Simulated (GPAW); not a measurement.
# In-plane dielectric function of 2H-WS₂: the rise over the RPA from a bootstrap long-range kernel

The in-plane refractive index of layered 2H-WS₂ sets the size of an optical resonator or waveguide made from it. The random-phase approximation (RPA) gives this index without the attraction between the excited electron and the hole it leaves behind. A kernel $-\alpha/q^2$ is the simplest way to put that attraction back. How much does it raise the dielectric function for a field in the layer plane, at zero frequency and below the absorption edge?

## From the Dyson equation to a closed form

We use Hartree atomic units, in which $v_0=4\pi/q^2$ and $\alpha$ is a pure number. Without the long-range Coulomb term, the density response obeys

$$\bar\chi=\chi_0+\chi_0(\bar v+f_{xc})\bar\chi,\qquad \varepsilon=1-v_0\bar\chi_{00}.$$

The first approximation is to let $f_{xc}=-\alpha/q^2$ act on the head of the matrix alone, the element with both reciprocal-lattice vectors zero. For that element $1/\bar\chi=1/\bar\chi_{RPA}-f_{xc}$ then holds exactly, and

$$\varepsilon-1=\frac{\varepsilon_{RPA}-1}{1-\dfrac{\alpha}{4\pi}(\varepsilon_{RPA}-1)}.$$

The second approximation fixes the strength by the bootstrap condition $f_{xc}=\varepsilon^{-1}(0)/\chi_0(0)$ and keeps it at all frequencies. With $x=\varepsilon_{RPA}(0)-1$ and $x_0=\varepsilon_{IP}(0)-1$, where IP denotes independent particles,

$$\frac{\alpha}{4\pi}=\frac{1}{\varepsilon(0)\,x_0},\qquad x_0\varepsilon^2-(x+x_0+xx_0)\varepsilon+x=0,$$

of which the larger root is wanted. Dividing the quadratic by $x_0\varepsilon$ gives the static rise directly:

$$\varepsilon-\varepsilon_{RPA}=\frac{x}{x_0}\left(1-\frac1\varepsilon\right).$$

It approaches one unit when screening is strong and local fields are weak.

## The static constant

| quantity | symbol | value | unit | origin |
| --- | --- | --- | --- | --- |
| origin of the cell | $\text{cell}$ | measured (diffraction) | – | structure |
| k-point mesh of the calculation | $\mathbf{k}$ | 12×12×6 | – | setting of the run |
| cutoff for local fields | $E_{LF}$ | 60 | eV | setting of the run |
| Lorentzian broadening of the spectrum | $\eta$ | 0.1 | eV | setting of the run |
| least direct gap on the mesh, scissors shift included | $E_g^{dir}$ | 2.817 | eV | computed [1] |
| scissors shift in both calculations | $\Delta$ | 1 | eV | chosen condition |
| static RPA dielectric constant with local fields | $\varepsilon_{RPA}(0)$ | 10.46 | – | computed [2] |
| photon energy below the edge | $E_b$ | 1.961 | eV | chosen condition |
| RPA ε₁ there | $\varepsilon_{RPA}(E_b)$ | 12.39 | – | computed [2] |
| static constant without local fields (independent particles) | $\varepsilon_{IP}(0)$ | 11.03 | – | computed [2] |

[1] Computed: GPAW 26.7.0, DFT, LDA, plane-wave PAW (GPAW data sets), scalar-relativistic, bands on a dense mesh at fixed density.

[2] Computed: GPAW 26.7.0, DFT, LDA, plane-wave PAW (GPAW data sets), scalar-relativistic, linear-response TDDFT, optical limit.

The two susceptibilities are

$$x=10.46-1=9.460,\qquad x_0=11.03-1=10.03.$$

If the difference between them is ignored, the quadratic becomes $(\varepsilon-1)^2=x\varepsilon$, and

$$\varepsilon^{(1)}(0)=1+\frac{9.460}{2}+\sqrt{\frac{9.460^2}{4}+9.460}=1+4.730+5.642=11.37.$$

Keeping both, the linear coefficient is

$$b=9.460+10.03+9.460\times10.03=114.4,$$

and the root is

$$\varepsilon(0)=\frac{114.4+\sqrt{114.4^2-4\times9.460\times10.03}}{2\times10.03}=\frac{114.4+112.7}{20.06}=11.32.$$

The kernel strength and the rise follow:

$$\alpha=\frac{4\pi}{11.32\times10.03}=0.111,\qquad \delta\varepsilon=11.32-10.46=0.860.$$

The rise is about 8 per cent of the RPA constant. It hardly depends on the quality of the bands: if both susceptibilities were a tenth larger, their ratio would stay the same and the rise would change by less than one per cent.

## Below the edge

At 1.961 eV the same $\alpha$ acts on a larger RPA susceptibility:

$$\varepsilon(E_b)=1+\frac{12.39-1}{1-0.111\times(12.39-1)/4\pi}=1+\frac{11.39}{0.8994}=13.66.$$

This treats $\varepsilon$ as real, which is reasonable because the computed direct edge lies 0.856 eV higher and the broadening is only 0.1 eV. The refractive index is then

$$n(E_b)=\sqrt{13.66}=3.696.$$

The rise is now $13.66-12.39\approx1.3$, or about 10 per cent, which means about 5 per cent in the index. It exceeds the static rise because, for a weak kernel, the correction grows nearly as the square of the RPA susceptibility: subtracting $\varepsilon_{RPA}-1$ from the closed form leaves $(\alpha/4\pi)(\varepsilon_{RPA}-1)^2$ over the same denominator.

A bound exciton would appear as a pole, where that denominator vanishes. This needs

$$\varepsilon_c=1+\frac{4\pi}{0.111}=114.$$

At 1.961 eV the RPA value is about a ninth of this. A three-dimensional band edge keeps $\varepsilon_{RPA}$ finite, so a kernel this weak is not expected to bind a pair.

| step | symbol | value | unit |
| --- | --- | --- | --- |
| static RPA susceptibility | $x$ | 9.460 | – |
| independent-particle susceptibility | $x_0$ | 10.03 | – |
| static constant, bootstrap with ε₀ ≈ ε_RPA | $\varepsilon^{(1)}(0)$ | 11.37 | – |
| linear coefficient of the quadratic | $b$ | 114.4 | – |
| static constant, bootstrap with ε₀ kept | $\varepsilon(0)$ | 11.32 | – |
| strength of the kernel | $\alpha$ | 0.111 | – |
| rise over the RPA | $\delta\varepsilon$ | 0.860 | – |
| ε₁ at the chosen energy with the kernel | $\varepsilon(E_b)$ | 13.66 | – |
| refractive index there | $n(E_b)$ | 3.696 | – |
| RPA ε₁ needed for a bound exciton | $\varepsilon_c$ | 114 | – |

## Against the full matrix

The reference is a computed one: the same response calculation, with the kernel on all reciprocal-lattice vectors.

| quantity | estimate | reference | unit | estimate less reference |
| --- | --- | --- | --- | --- |
| static constant, against the full matrix solution with the kernel on all reciprocal-lattice vectors | 11.32 | 11.32 (a) | – | 0 (+0.0 %) |
| static constant with ε₀ ≈ ε_RPA, same reference | 11.37 | 11.32 (a) | – | +0.050 (+0.4 %) |
| rise over the RPA | 0.860 | 0.858 (a) | – | +0.0020 (+0.2 %) |
| ε₁ below the edge | 13.66 | 13.67 (a) | – | −0.010 (−0.1 %) |

(a) Full calculation, as in [2].

The inputs $\varepsilon_{RPA}$ and $\varepsilon_{IP}$ come from the same bands, mesh and scissors shift as the reference, so errors in these are common to both sides. The agreement tests the restriction of the kernel to the head and, below the edge, the treatment of $\varepsilon$ as real.

That restriction can be sized. On a finite reciprocal-lattice vector, a kernel $-\alpha/|\mathbf q+\mathbf G|^2$ cancels the fraction $\alpha/4\pi$ of the Coulomb term, roughly one hundredth. Local fields lower the static constant by $11.03-10.46=0.57$, so weakening them by a hundredth should raise it by only some thousandths. With $\varepsilon_{IP}$ kept in the kernel, the differences in the table are no larger than one unit in the last printed figure of the dielectric constants, and their signs carry no weight.

Replacing $\varepsilon_{IP}$ by $\varepsilon_{RPA}$ in the kernel matters more. It costs only 0.4 per cent of the constant, but about 6 per cent of the rise, which is the quantity asked for. This is the local-field factor $x/x_0$ left out.

## What the hit says about WS₂

For a field along the layers, local fields in WS₂ are a modest correction, and the kernel acts almost entirely through the macroscopic field. The closed form can therefore replace the full matrix solution here, giving a rise of 0.86 at zero frequency and about 1.3 at 1.961 eV.

The hit says little about excitons in the real crystal. The static rise lies close to one unit because the bootstrap condition puts it there for any strongly screening crystal with weak local fields. Real bulk WS₂ has pronounced exciton peaks below its direct gap, and a single static $\alpha$ cannot produce a series of bound states; it only moves strength to lower energy.

The scissors shift of 1 eV, which sets where the model's edge lies, is also a chosen value, and the real excitons absorb below the direct gap. The index of 3.696 therefore belongs to the model's transparent region and should not be used to design a device at that photon energy.

Measured cost of this study's runs, whether or not they are used above (GPAW, LDA, WS2, 6 atoms, cutoff 450 eV), all on 1 thread of Intel Xeon 6975P-C (Granite Rapids), shared host:

| run | k-mesh | local-field cutoff | runs | wall time |
| --- | --- | --- | --- | --- |
| SCF | 8×8×2 | – | 1 | 16 s |
| states at fixed density | 12×12×6 | – | 1 | 3.3 min |
| dielectric function | 12×12×6 | 60 eV | 2 | 34 s each |

Each time is that of one step. Some steps read the files of earlier runs, which need not all be listed here.

[Starting structures of one or more of these runs were taken from the Crystallography Open Database.]
